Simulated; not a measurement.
# Polarisability and absorbance of two-dimensional Si (model structure), part 2 of 2

Aim: how much light one layer of Si (model structure) absorbs, and at which energies. The structure is a model built here, which may or may not match a known phase.

DFT, PBE, plane-wave PAW, default files, scalar-relativistic, independent-particle optical response without local fields.

So far: Set-up; Relaxation.

**3. Ground state and bands**

First the ground state: is it a metal or has it a gap?

This step: DFT, PBE, plane-wave PAW, default files, scalar-relativistic, ground state.

The cell differs from the one that the last finished run ended in (c 23.896 → 15.450 Å).

Input file input.yaml:

```yaml
crystal:
  lattice:
    - [3.868177995, 0.0, 0.0]
    - [1.9340889975, 3.34994041, 0.0]
    - [0.0, 0.0, 15.45]
  atoms:
    - { symbol: Si, position: [0.0, 0.0, 0.4853421531] }
    - { symbol: Si, position: [0.6666666667, 0.6666666667, 0.5146578469] }
kpoints:
  mp_grid: { grid: [8, 8, 1] }
  band_path:
    path:
      - [0.0, 0.0, 0.0]
      - [0.0, -0.5, 0.0]
      - [0.33333333, -0.33333333, 0.0]
      - [0.0, 0.0, 0.0]
    npoints: 20
scf:
  occupations: { method: fermi_dirac, width: 0.05 }
  n_extra_bands: 6
hamiltonian:
  xc: pbe
  pseudopotentials: { kind: paw }
output:
  forces: true
  stress: true
  populations: true
  write_bands: true
  write_density: true
  write_potential: true
  elf: true
  volumetric_format: npy
```

The run is started by

```
$ dft run input.yaml --threads 4 --pin off --max-ram 8192MiB --backend cpu --events-out ev --progress --plain --runs-dir out
```

Numbers of over 12 decimals in the logs are rounded to 6 here.

The log of the run:

```text
[...]
Crystal: 2 atoms, lattice volume = 200.204 Å³
Basis set: ecut = 420 eV, 3939 PW (Γ), exchange–correlation on 54×54×216 points (8 copies of the dense FFT grid, shifted against one another)
Bands: 10, of which v1, the nominal top of the filled ones, is band 4 counted from 1 (3 counted from 0)
Symmetry: 12 space group operations
[...]
k-points: 10 of 64
[...]
SCF iter   1: F=—  HF=-1270.334555 eV  |F-HF|=—  |Δ(HF+E_count)|=         —  Δρ=7.57e-4  dr2=1.63e-3  ethr=1.77e-3  ⟨swp⟩=8.3  Hψ=991  notcnv=0
[...]
SCF iter   6: F=-1270.339625 eV  HF=-1270.339625 eV  |F-HF|=1.45e-8  |Δ(HF+E_count)|=   7.52e-8  Δρ=3.46e-6  dr2=3.09e-8  ethr=1.25e-9  ⟨swp⟩=16.4  Hψ=855  notcnv=0
SCF 1 converged in 6 iterations: F = -1270.339625 eV  dr2 = 3.09e-8
[...]
NSCF: frozen V_eff on 61 k-points
SCF converged after 6 iterations
Free energy (F): -1270.339625 eV
[...]
Internal energy: -1270.339567 eV  (E = F + TS)
E sigma→0 (E₀):  -1270.339596 eV
Entropy (-TS):   -0.000057 eV (-0.029 meV/atom)
Fermi energy:    -2.394316 eV
[...]
--- Forces (eV/Å), atoms counted from 1 ---
  atom   1  Si     0.00000000     0.00000000     0.00183989
  atom   2  Si    -0.00000000    -0.00000000    -0.00183989
  max |Σ_I F_I| component: 9.25e-18 eV/Å
--- Stress (GPa, compression-positive) ---
        0.000855       0.000000       0.000000
        0.000000       0.000855      -0.000000
        0.000000      -0.000000      -0.000724
  P = ⅓ Tr σ = 0.0003 GPa (0.003 kbar)
--- Band table (eV; the first three rows and the last of 10) ---
[...]
--- Löwdin populations: 2 sites ---
  site symbol       q [e]
     0     Si      3.9473
     1     Si      3.9473
  spilling = 0.013181 (of n_electrons = 8.000000)
```

It took 1 s on 4 threads of Arm Neoverse V2, shared host; peak memory 0.39 GiB; 3.6 s of CPU time.

This step gave:

```
free energy         : -1270.3396 eV
Fermi energy        : -2.394 eV
electrons           : 8
symmetry operations : 12
gap on the path     : 0 eV
```

There are states at the Fermi level within the smearing, so the occupations stay smeared and the carriers get a Drude term.

Electronic bands along the path, in eV, zero at the Fermi level; # counts the bands kept:

| point | #1 | #2 | #3 | #4 | #5 | #6 | #7 | #8 |
| --- | --- | --- | --- | --- | --- | --- | --- | --- |
| Γ | -11.06 | -3.14 | -1.24 | -1.24 | 1.88 | 2.59 | 2.99 | 2.99 |
| halfway | -10.35 | -4.46 | -2.37 | -2.07 | 1.69 | 2.68 | 4.36 | 5.18 |
| M | -8.84 | -7.18 | -2.62 | -1.00 | 0.65 | 1.12 | 5.58 | 6.44 |
| halfway | -8.59 | -7.23 | -3.70 | -0.71 | 0.58 | 2.86 | 4.78 | 6.15 |
| K | -7.82 | -7.82 | -4.45 | 0.02 | 0.02 | 4.03 | 5.67 | 6.11 |
| halfway | -10.11 | -4.84 | -2.78 | -2.14 | 2.41 | 3.36 | 3.52 | 4.49 |
| Γ | -11.06 | -3.14 | -1.24 | -1.24 | 1.88 | 2.59 | 2.99 | 2.99 |

The electronic bands as a text plot (rows in eV, shown from -8.0 to 4.7 only):

```
    4.5 |****** ********            ***     *****  ****** *******
    3.9 |      **                    * *****    *****       *
    3.4 |   ***                     *              *****     **
    2.9 |***********               *                   **********
    2.3 |* ******   ***          **                ****     *** *
    1.8 |**      ****  **       *                **            **
    1.3 |            ***********               **
    0.7 |                 ***********       ***
    0.2 |                            *******
   -0.3 |                            **** **
   -0.8 |                   *********       ****
   -1.4 |*******        ****                    **          *****
   -1.9 |   **  ********                          ****  **** *
   -2.4 |     *****************                       *******
   -3.0 |*******               **                  ***    *******
   -3.5 |       **               ***            ***     **
   -4.0 |         *                 ***     ****       *
   -4.6 |          *                   *****          *
   -5.1 |           **                             ***
   -5.6 |             **                          *
   -6.1 |               *                       **
   -6.7 |                **                  ***
   -7.2 |                  ************    **
   -7.7 |                              ****
         Γ                   M           K                      Γ
```

ELF in the ca plane at fractional y = 0.667, with atoms of Si within 0.2 Å of it. It is the smooth field of the valence electrons, not physical close to the nuclei.

Ten even steps from '0' (0.00) to '9' (0.82), each cell a mean:
```
00000000000000001357999998752100000000000000
00000000000000001357887799974200000000000000
00000000000000001246644579985310000000000000
00000000000000001246534569986310000000000000
00000000000000001246654579985310000000000000
00000000000000001357898899864200000000000000
00000000000000001357899998642100000000000000
00000000000000002457888875321000000000000000
00000000000000012456666543210000000000000000
00000000000000012456766643210000000000000000
00000000000000002357889876421000000000000000
```
Atoms in or near the plane, at fractional coordinates: Si at (0.51, 0.67).

Valence density in the ca plane at fractional y = 0.667, with atoms of Si within 0.2 Å of it. It is the smooth field of the valence electrons, not physical close to the nuclei.

Ten even steps from '0' (0.00 e/Å³) to '9' (0.44 e/Å³), each cell a mean:
```
00000000000000000013589853100000000000000000
00000000000000000013699875200000000000000000
00000000000000000013664476310000000000000000
00000000000000000013652266310000000000000000
00000000000000000013675576210000000000000000
00000000000000000013699974200000000000000000
00000000000000000013578752100000000000000000
00000000000000000012466531000000000000000000
00000000000000000012455421000000000000000000
00000000000000000012455421000000000000000000
00000000000000000012466532000000000000000000
```
Atoms in or near the plane, at fractional coordinates: Si at (0.51, 0.67).

**4. Spectrum**

The spectrum is a sum over vertical transitions between filled and empty bands at the fixed density, so many empty bands are needed.

This step: DFT, PBE, plane-wave PAW, default files, scalar-relativistic, independent-particle optical response without local fields.

input.yaml, the sections that differ from step 3:

```yaml
kpoints:
  mp_grid: { grid: [11, 11, 1] }
scf:
  occupations: { method: fermi_dirac, width: 0.1 }
output:
  optics:
    e_range: [0, 12]
    de: 0.05
    sigma: 0.05
    drude_damping: 0.1
    nscf_kmesh: { grid: [18, 18, 1] }
    bands: { spectra_wanted_up_to: 12 }
# crystal, hamiltonian: as in step 3
```

The log of the run:

```text
[...]
Crystal: 2 atoms, lattice volume = 200.204 Å³
Basis set: ecut = 420 eV, 3939 PW (Γ)
Bands: 8, of which v1, the nominal top of the filled ones, is band 4 counted from 1 (3 counted from 0)
Symmetry: 12 space group operations
[...]
k-points: 16 of 121
[...]
SCF iter   1: F=—  HF=-1270.337367 eV  |F-HF|=—  |Δ(HF+E_count)|=         —  Δρ=7.76e-4  dr2=1.73e-3  ethr=1.77e-3  ⟨swp⟩=7.9  Hψ=1337  notcnv=0
[...]
SCF iter   7: F=-1270.342489 eV  HF=-1270.342489 eV  |F-HF|=1.16e-11  |Δ(HF+E_count)|=  5.37e-10  Δρ=5.20e-8  dr2=8.24e-12  ethr=1.00e-12  ⟨swp⟩=2.9  Hψ=659  notcnv=0
SCF 1 converged in 7 iterations: F = -1270.342489 eV  dr2 = 8.24e-12
[...]
WARN: output.optics: on 2 of the rows wanted, those up to 12.000 eV, the energy-loss function is not bounded in the bands left out, and is left empty along some axis. In full: what the bands over the 41 summed would add to eps1, eps2 and the energy-loss function is held between a lower and an upper bound (9 Lanczos steps). eps1, eps2 and their loss function (loss_summed_bands) are given on every row as the summed ban [...]
SCF converged after 7 iterations
Free energy (F): -1270.342489 eV
[...]
Internal energy: -1270.338414 eV  (E = F + TS)
E sigma→0 (E₀):  -1270.340451 eV
Entropy (-TS):   -0.004075 eV (-2.037 meV/atom)
Fermi energy:    -2.388687 eV
[...]
--- Band table (eV; the first three rows and the last of 16) ---
[...]
```

It took 12 s on 4 threads; peak memory 1.1 GiB; 47 s of CPU time.

This step gave:

```
strongest absorbance peak                           : 3.834 eV
peak absorbance                                     : 31.16 %
bands summed                                        : 41
spectra valid up to                                 : 19.41 eV
program's estimate of the k-sum error in Im epsilon : 0.11 %
electrons in the f-sum                              : 7.083
```

The absorbance of the free sheet, E ∥ x or y has structure finer than the step of the table below, so its rows give means over 0.25 eV, whole bins alone (the curve runs from 0.3 to 12 eV). Peaks (eV: height): 1.650: 11.4, 3.850: 30.9.

Absorbance of the free sheet, E ∥ x or y against photon energy; means over each step:

photon energy (eV), absorbance of the free sheet, E ∥ x or y (%) and a bar:
```
     0.50        2.2 ##
     0.75        2.7 ###
     1.00        3.4 ####
     1.25        4.5 #####
     1.50        7.4 #########
     1.75        7.7 #########
     2.00        3.5 ####
     2.25        2.2 ##
     2.50        1.5 #
     2.75        1.1 #
     3.00        1.0 
     3.25        3.2 ###
     3.50        6.2 #######
     3.75       23.2 ##############################
     4.00       20.6 ###########################
     4.25       15.2 ###################
     4.50       12.3 ################
     4.75       10.0 ############
     5.00        8.1 ##########
     5.25        6.7 ########
     5.50        5.8 #######
     5.75        4.9 ######
     6.00        4.4 #####
     6.25        4.2 #####
     6.50        4.0 ####
     6.75        3.0 ###
     7.00        2.5 ##
     7.25        2.3 ##
     7.50        2.1 ##
     7.75        1.8 ##
     8.00        1.7 #
     8.25        1.6 #
     8.50        1.4 #
     8.75        1.2 #
     9.00        1.1 #
     9.25        1.1 #
     9.50        1.1 
     9.75        1.1 #
    10.00        1.0 
    10.25        1.0 
    10.50        0.8 
    10.75        0.7 
    11.00        0.7 
    11.25        0.8 
    11.50        0.8 
    11.75        0.9
```

The Im polarisability per area, E ∥ x or y has structure finer than the step of the table below, so its rows give means over 0.25 eV, whole bins alone (the curve runs from 0.3 to 12 eV). Peaks (eV: height): 1.650: 12.3, 3.850: 19.2.

Im polarisability per area, E ∥ x or y against photon energy; means over each step:

| photon energy (eV) | Im polarisability per area, E ∥ x or y (Å) |
| --- | --- |
| 0.50 | 7.34 |
| 0.75 | 5.94 |
| 1.00 | 5.52 |
| 1.25 | 5.96 |
| 1.50 | 8.38 |
| 1.75 | 7.66 |
| 2.00 | 2.88 |
| 2.25 | 1.55 |
| 2.50 | 0.970 |
| 2.75 | 0.642 |
| 3.00 | 0.549 |
| 3.25 | 1.61 |
| 3.50 | 3.02 |
| 3.75 | 13.6 |
| 4.00 | 10.7 |
| 4.25 | 6.70 |
| 4.50 | 4.95 |
| 4.75 | 3.70 |
| 5.00 | 2.78 |
| 5.25 | 2.17 |
| 5.50 | 1.75 |
| 5.75 | 1.43 |
| 6.00 | 1.20 |
| 6.25 | 1.10 |
| 6.50 | 1.02 |
| 6.75 | 0.720 |
| 7.00 | 0.586 |
| 7.25 | 0.513 |
| 7.50 | 0.454 |
| 7.75 | 0.376 |
| 8.00 | 0.341 |
| 8.25 | 0.309 |
| 8.50 | 0.267 |
| 8.75 | 0.220 |
| 9.00 | 0.193 |
| 9.25 | 0.192 |
| 9.50 | 0.177 |
| 9.75 | 0.184 |
| 10.00 | 0.164 |
| 10.25 | 0.153 |
| 10.50 | 0.128 |
| 10.75 | 0.103 |
| 11.00 | 0.0992 |
| 11.25 | 0.109 |
| 11.50 | 0.109 |
| 11.75 | 0.117 |

Table of Re polarisability per area, E ∥ x or y by photon energy:

| photon energy (eV) | Re polarisability per area, E ∥ x or y (Å) |
| --- | --- |
| 0.50 | 4.54 |
| 0.75 | 4.56 |
| 1.00 | 4.59 |
| 1.25 | 4.69 |
| 1.50 | 4.58 |
| 1.75 | -3.60 |
| 2.00 | -1.62 |
| 2.25 | -0.166 |
| 2.50 | 0.933 |
| 2.75 | 2.01 |
| 3.00 | 3.46 |
| 3.25 | 4.94 |
| 3.50 | 7.80 |
| 3.75 | 11.0 |
| 4.00 | -4.66 |
| 4.25 | -2.85 |
| 4.50 | -3.93 |
| 4.75 | -3.60 |
| 5.00 | -3.32 |
| 5.25 | -2.99 |
| 5.50 | -2.67 |
| 5.75 | -2.42 |
| 6.00 | -2.14 |
| 6.25 | -1.90 |
| 6.50 | -2.05 |
| 6.75 | -1.81 |
| 7.00 | -1.62 |
| 7.25 | -1.47 |
| 7.50 | -1.36 |
| 7.75 | -1.27 |
| 8.00 | -1.12 |
| 8.25 | -1.09 |
| 8.50 | -1.04 |
| 8.75 | -0.960 |
| 9.00 | -0.866 |
| 9.25 | -0.823 |
| 9.50 | -0.759 |
| 9.75 | -0.728 |
| 10.00 | -0.701 |
| 10.25 | -0.666 |
| 10.50 | -0.638 |
| 10.75 | -0.605 |
| 11.00 | -0.543 |
| 11.25 | -0.521 |
| 11.50 | -0.503 |
| 11.75 | -0.503 |
| 12.00 | -0.482 |

**5. What came out**

```
gap on the path           : 0 eV
strongest absorbance peak : 3.83 eV
peak absorbance           : 31.2 %
```

What this shows: At this level (PBE, independent particles) the Si sheet is metallic or nearly so and absorbs 2.1 % of green light at normal incidence. In the base run the highest peak of the absorbance, the carriers’ rise at the lowest energies apart, is 31.2 % of normally incident light, at 3.83 eV (E ∥ x, up to 12 eV). The carriers' damping of 0.1 eV is typed, not computed; it shapes the response at the lowest energies. In the base run the cell is 15.4 Å high, and the in-plane polarisability is (ε − 1) times that height over 4π; a run in another cell uses its own height. The bands touch at points that the ground state's mesh misses, so this is a semimetal, and its carriers come from the smearing. The Fermi-Dirac width of 0.1 eV acts as an electron temperature of 1200 K in the carriers' term.

[Logs are printed without paths, hosts, clocks, repeated set-up lines and the standing remarks that a program may print on its own settings, such as how far it seeks lower states.]

[Hosts, paths, dates, database ids (printed as entryN), source tags and the programs' standing remarks are cut or masked in the printed files.]
